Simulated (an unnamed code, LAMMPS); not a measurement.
**liquid (K,Li)(F,Br) at 1400 K (98 atoms): close-ups with forces and charges**

Density of this cell: 1.87 g/cm³. The cell holds 98 atoms: 25 K, 24 Li, 28 F and 21 Br. Cell: a = 14.398 Å, b = 14.398 Å, c = 14.398 Å, α = 90.0°, β = 90.0°, γ = 90.0°. 98 atoms (25 K, 24 Li, 28 F, 21 Br) placed at random at 1.87 g/cm³, melted at 1800 K for 10 ps at fixed volume with the Lennard-Jones and Coulomb ion parameters for SPC/E (Joung and Cheatham, J. Phys. Chem. B 112, 9020 (2008)), full charges. Snapshot at the end of a hold of 20 ps at 1400 K and fixed volume.

Computed with the unnamed code: Kohn-Sham DFT, PBE, PAW (set soft_2), plane waves; cutoff 420 eV, Γ point, gaussian smearing of 0.025 eV. Geometry: the geometry as built.

The whole cell was solved; only parts of it are printed.

A closer look about Li34, which bears the longest force: 34 atoms, nearest first, numbered in the order of the input, with positions taken from that point.

| atom | x | y | z | distance (Å) | Löwdin charge (e) | Fx | Fy | Fz (eV/Å) |
| --- | --- | --- | --- | --- | --- | --- | --- | --- |
| Li34 | 0.00 | 0.00 | 0.00 | 0.00 | 0.77 | -0.04 | 1.16 | -0.67 |
| F64 | -1.26 | -1.01 | -1.37 | 2.12 | -0.75 | 0.27 | -0.22 | 0.33 |
| F75 | 0.42 | 2.03 | -0.63 | 2.17 | -0.76 | -0.06 | -0.35 | -0.58 |
| Br81 | 2.28 | -0.44 | 1.81 | 2.94 | -0.64 | -0.37 | -0.34 | 0.00 |
| K7 | 0.86 | -2.93 | -0.01 | 3.06 | 0.79 | 0.20 | 0.12 | -0.06 |
| F61 | 2.33 | -1.60 | -1.62 | 3.26 | -0.76 | 0.14 | -0.08 | 0.07 |
| Br87 | -2.72 | 1.82 | 0.67 | 3.34 | -0.62 | -0.12 | -0.37 | -0.02 |
| Li31 | -1.59 | -0.31 | -3.15 | 3.55 | 0.81 | -0.11 | -0.18 | 0.02 |
| Li42 | -3.19 | 0.75 | -1.35 | 3.55 | 0.73 | -0.11 | -0.20 | -0.90 |
| Li46 | -1.32 | 3.12 | -1.30 | 3.62 | 0.74 | 0.55 | -0.28 | -0.17 |
| Li44 | 1.14 | 2.31 | -2.60 | 3.66 | 0.79 | -0.16 | -0.13 | 0.12 |
| F52 | 1.38 | 0.42 | -3.38 | 3.67 | -0.75 | -0.01 | 0.59 | -0.72 |
| K22 | 3.43 | 1.32 | -0.74 | 3.75 | 0.84 | -0.29 | -0.07 | 0.23 |
| F66 | -2.07 | 1.74 | -2.83 | 3.91 | -0.75 | -0.17 | -0.25 | 0.28 |
| Li36 | 0.32 | -2.45 | -3.08 | 3.95 | 0.74 | 0.36 | 0.13 | -0.98 |
| Li29 | -2.62 | -2.50 | -1.96 | 4.11 | 0.76 | -0.01 | 0.63 | -0.65 |
| Br82 | 0.83 | 2.29 | 4.07 | 4.75 | -0.66 | 0.27 | 0.57 | 0.13 |
| Li43 | 2.92 | -0.70 | -3.69 | 4.76 | 0.80 | -0.85 | -0.28 | -0.09 |
| F63 | -3.80 | -1.14 | -2.69 | 4.79 | -0.77 | 0.57 | 0.16 | 0.52 |
| F62 | -1.44 | -2.19 | -4.11 | 4.87 | -0.75 | 0.06 | 0.77 | 0.63 |
| F56 | -0.27 | 4.08 | -2.83 | 4.97 | -0.75 | 0.13 | -0.20 | -0.07 |
| F76 | 3.00 | 3.19 | -2.48 | 5.03 | -0.77 | -0.27 | -0.46 | -0.46 |
| F77 | 4.14 | 2.63 | 1.41 | 5.10 | -0.78 | 0.37 | 0.11 | -0.52 |
| K5 | -2.19 | 3.31 | 3.21 | 5.11 | 0.79 | 0.11 | -0.35 | 0.27 |
| K1 | 4.46 | -2.71 | 1.45 | 5.41 | 0.77 | 0.25 | 0.32 | 0.18 |
| Br91 | 0.11 | -4.88 | -2.46 | 5.47 | -0.62 | -0.08 | 0.03 | 0.66 |
| Li27 | 3.17 | 3.67 | 2.57 | 5.49 | 0.78 | 0.67 | 0.00 | -0.17 |
| Li48 | -1.69 | 3.32 | -4.03 | 5.49 | 0.80 | 0.85 | -0.43 | -0.13 |
| F67 | 2.35 | -2.54 | -4.38 | 5.58 | -0.76 | 0.14 | 0.11 | -0.19 |
| Li30 | 1.23 | 0.85 | -5.42 | 5.62 | 0.81 | 0.58 | 0.60 | -0.02 |
| K17 | 2.56 | 5.17 | -1.08 | 5.87 | 0.86 | -0.11 | 0.07 | -0.46 |
| Br79 | 2.30 | -5.08 | 1.85 | 5.88 | -0.64 | -0.08 | -0.09 | 0.00 |
| Br95 | -3.74 | -4.58 | -0.60 | 5.95 | -0.65 | 0.20 | -0.23 | -0.25 |
| K9 | -5.43 | -2.44 | 0.51 | 5.97 | 0.79 | -0.25 | 0.89 | 0.07 |

Local excerpt of 34 atoms (numbers count through the whole input) about Li28, whose charge lies farthest from its element's mean; x, y, z are measured from there.

| atom | x | y | z | distance (Å) | Löwdin charge (e) | Fx | Fy | Fz (eV/Å) |
| --- | --- | --- | --- | --- | --- | --- | --- | --- |
| Li28 | 0.00 | 0.00 | 0.00 | 0.00 | 0.68 | 0.21 | -0.08 | 0.76 |
| F62 | 0.73 | 0.88 | 1.99 | 2.30 | -0.75 | 0.06 | 0.77 | 0.63 |
| Br93 | 0.11 | 0.91 | -2.17 | 2.36 | -0.67 | -0.21 | 0.21 | -0.25 |
| Br97 | 1.94 | -1.41 | 0.16 | 2.40 | -0.60 | 0.58 | -0.51 | -0.39 |
| Br88 | -2.77 | -0.75 | 0.22 | 2.88 | -0.65 | 0.11 | -0.05 | -0.08 |
| K23 | -2.78 | 2.22 | 1.10 | 3.73 | 0.83 | -0.05 | -0.06 | 0.24 |
| Li36 | 2.48 | 0.62 | 3.03 | 3.96 | 0.74 | 0.36 | 0.13 | -0.98 |
| F50 | -0.74 | -3.94 | 0.31 | 4.02 | -0.77 | -0.55 | -0.62 | -0.80 |
| Li31 | 0.58 | 2.76 | 2.95 | 4.08 | 0.81 | -0.11 | -0.18 | 0.02 |
| K10 | 3.18 | 1.37 | -2.18 | 4.09 | 0.83 | 0.00 | -0.12 | 0.34 |
| K4 | -2.11 | -2.96 | -2.02 | 4.16 | 0.77 | 0.27 | 0.12 | 0.30 |
| Li29 | -0.46 | 0.57 | 4.15 | 4.21 | 0.76 | -0.01 | 0.63 | -0.65 |
| F63 | -1.63 | 1.93 | 3.41 | 4.24 | -0.77 | 0.57 | 0.16 | 0.52 |
| K12 | -1.98 | -3.09 | 2.47 | 4.42 | 0.81 | 0.22 | -0.16 | -0.16 |
| Li37 | 4.41 | -0.50 | 0.12 | 4.44 | 0.76 | -0.01 | -0.33 | 0.35 |
| Br91 | 2.27 | -1.81 | 3.64 | 4.66 | -0.62 | -0.08 | 0.03 | 0.66 |
| F67 | 4.52 | 0.53 | 1.72 | 4.86 | -0.76 | 0.14 | 0.11 | -0.19 |
| K2 | -2.16 | 1.82 | -4.06 | 4.95 | 0.79 | 0.72 | 0.66 | 0.33 |
| Li30 | 3.40 | 3.92 | 0.68 | 5.23 | 0.81 | 0.58 | 0.60 | -0.02 |
| F73 | 4.78 | -0.85 | -1.97 | 5.24 | -0.77 | -0.12 | 0.50 | 0.03 |
| F64 | 0.91 | 2.06 | 4.74 | 5.24 | -0.75 | 0.27 | -0.22 | 0.33 |
| Li26 | 3.80 | -3.65 | 0.46 | 5.29 | 0.75 | 0.33 | 0.36 | -0.20 |
| K11 | -4.76 | -0.20 | -2.32 | 5.30 | 0.76 | 0.04 | 0.34 | 0.11 |
| Li45 | 0.36 | -5.22 | -0.84 | 5.30 | 0.78 | 0.12 | 0.35 | 1.15 |
| F70 | 4.61 | 2.88 | -0.53 | 5.46 | -0.77 | -0.43 | -0.08 | -0.34 |
| F52 | 3.54 | 3.49 | 2.73 | 5.67 | -0.75 | -0.01 | 0.59 | -0.72 |
| F66 | 0.09 | 4.81 | 3.28 | 5.82 | -0.75 | -0.17 | -0.25 | 0.28 |
| F57 | -5.40 | 1.91 | 1.07 | 5.83 | -0.79 | -0.41 | 0.51 | 0.02 |
| Br95 | -1.58 | -1.51 | 5.50 | 5.92 | -0.65 | 0.20 | -0.23 | -0.25 |
| Li32 | -3.14 | -5.05 | 0.23 | 5.95 | 0.69 | -0.11 | -0.14 | 0.80 |
| Br83 | -3.14 | -1.50 | -4.83 | 5.95 | -0.68 | -0.03 | 0.14 | -0.03 |
| F69 | 5.56 | -2.37 | 0.31 | 6.06 | -0.77 | -0.11 | 0.15 | 0.25 |
| Li49 | 4.39 | -1.72 | -3.85 | 6.09 | 0.72 | 0.43 | -0.13 | 0.88 |
| Li43 | 5.09 | 2.37 | 2.42 | 6.11 | 0.80 | -0.85 | -0.28 | -0.09 |

The surroundings of Br78, picked at random, nearest first, numbered as they follow in the input and with coordinates relative to it.

| atom | x | y | z | distance (Å) | Löwdin charge (e) | Fx | Fy | Fz (eV/Å) |
| --- | --- | --- | --- | --- | --- | --- | --- | --- |
| Br78 | 0.00 | 0.00 | 0.00 | 0.00 | -0.64 | -0.08 | 0.09 | 0.36 |
| Li41 | -2.46 | -0.88 | -0.13 | 2.62 | 0.76 | -0.54 | -0.14 | 0.96 |
| K24 | 1.12 | -0.01 | -2.83 | 3.05 | 0.78 | -0.05 | -0.10 | -0.65 |
| K25 | 2.40 | 1.95 | 1.21 | 3.32 | 0.77 | 0.58 | -0.58 | -0.23 |
| K21 | 0.29 | -3.28 | 0.79 | 3.39 | 0.79 | 0.02 | -0.07 | -0.03 |
| F55 | -2.75 | -0.69 | 2.05 | 3.50 | -0.78 | -0.28 | -0.01 | 0.13 |
| K19 | -2.81 | 2.12 | 1.38 | 3.78 | 0.78 | 0.03 | -0.69 | 0.32 |
| Br98 | -1.92 | 2.03 | -2.60 | 3.82 | -0.66 | -0.21 | 0.29 | 0.48 |
| K16 | -0.23 | 4.02 | -0.78 | 4.10 | 0.79 | -0.03 | 0.07 | -0.16 |
| F77 | -3.33 | -2.55 | 0.12 | 4.20 | -0.78 | 0.37 | 0.11 | -0.52 |
| F60 | -4.24 | 0.04 | -0.03 | 4.24 | -0.78 | -0.13 | 0.17 | 0.21 |
| Br84 | 4.07 | 0.29 | -1.87 | 4.49 | -0.66 | 0.11 | 0.03 | 0.08 |
| Li27 | -4.29 | -1.52 | 1.27 | 4.73 | 0.78 | 0.67 | 0.00 | -0.17 |
| Br80 | 0.52 | -4.18 | -2.72 | 5.02 | -0.66 | -0.06 | 0.08 | 0.10 |
| F74 | 0.69 | 1.30 | -5.04 | 5.25 | -0.79 | 0.50 | 0.32 | -0.22 |
| Br85 | 3.62 | 0.35 | 3.91 | 5.34 | -0.63 | 0.12 | -0.06 | 0.05 |
| Br83 | 1.63 | 4.64 | 2.17 | 5.38 | -0.68 | -0.03 | 0.14 | -0.03 |
| Br87 | 4.21 | -3.36 | -0.62 | 5.43 | -0.62 | -0.12 | -0.37 | -0.02 |
| K5 | 4.74 | -1.87 | 1.91 | 5.45 | 0.79 | 0.11 | -0.35 | 0.27 |
| K17 | -4.91 | -0.01 | -2.38 | 5.45 | 0.86 | -0.11 | 0.07 | -0.46 |
| Li39 | 2.79 | -1.84 | 4.72 | 5.78 | 0.75 | 0.06 | -0.72 | -0.07 |
| F58 | 3.15 | -3.57 | 3.31 | 5.80 | -0.78 | -0.26 | 0.91 | 0.35 |
| Br95 | 3.19 | 4.63 | -1.90 | 5.93 | -0.65 | 0.20 | -0.23 | -0.25 |
| K22 | -4.04 | -3.86 | -2.04 | 5.95 | 0.84 | -0.29 | -0.07 | 0.23 |
| K18 | -2.46 | -1.42 | 5.23 | 5.95 | 0.83 | -0.04 | 0.26 | 0.46 |
| Br86 | -0.27 | 1.46 | 5.84 | 6.03 | -0.65 | -0.01 | 0.35 | -0.34 |
| K8 | -1.82 | 1.49 | -5.58 | 6.06 | 0.82 | 0.21 | -0.61 | -0.71 |
| F76 | -4.47 | -1.99 | -3.78 | 6.18 | -0.77 | -0.27 | -0.46 | -0.46 |
| Li42 | 3.74 | -4.43 | -2.65 | 6.38 | 0.73 | -0.11 | -0.20 | -0.90 |
| Br92 | -2.40 | 5.03 | 3.16 | 6.40 | -0.64 | -0.18 | -0.29 | -0.24 |
| K12 | 2.78 | 3.06 | -4.93 | 6.43 | 0.81 | 0.22 | -0.16 | -0.16 |
| K4 | 2.66 | 3.18 | 4.98 | 6.48 | 0.77 | 0.27 | 0.12 | 0.30 |

Length of the force by element:

| element | coordination | atoms | mean length of the force (eV/Å) | spread | least | most |
| --- | --- | --- | --- | --- | --- | --- |
| Br | all | 21 | 0.429 | 0.240 | 0.118 | 0.921 |
| F | all | 28 | 0.589 | 0.249 | 0.177 | 1.15 |
| K | all | 25 | 0.490 | 0.251 | 0.0762 | 1.03 |
| Li | all | 24 | 0.819 | 0.298 | 0.210 | 1.35 |

Löwdin charges by element (they lack the spilled electrons, 0.034 e an atom on average):

| element | coordination | atoms | mean charge (e) | spread | least | most |
| --- | --- | --- | --- | --- | --- | --- |
| Br | all | 21 | -0.644 | 0.0212 | -0.676 | -0.600 |
| F | all | 28 | -0.769 | 0.0142 | -0.801 | -0.748 |
| K | all | 25 | 0.803 | 0.0272 | 0.756 | 0.859 |
| Li | all | 24 | 0.765 | 0.0368 | 0.676 | 0.815 |

The force components of 0.38 eV/Å r.m.s. hold both thermal displacement and the mismatch between the potential that made the cell and DFT. The network of bonds at the start is that of the classical potential that made the cell, and needn't be the one that DFT or experiment would give. Only the Γ point is sampled, in a cell whose shortest periodic width is 14 Å. The Löwdin charges lack the electrons that the projection spills, 0.034 e an atom on average.

Measured cost: 73 s on 8 threads of Intel Xeon 6975P-C (Granite Rapids), shared host (unnamed code, SCF and DOS, PBE, K25Li24Br21F28, 98 atoms, k-mesh 1×1×1, cutoff 420 eV).

[Hosts, paths, dates, database ids (printed as entryN), source tags and the programs' standing remarks are cut or masked in the printed files.]
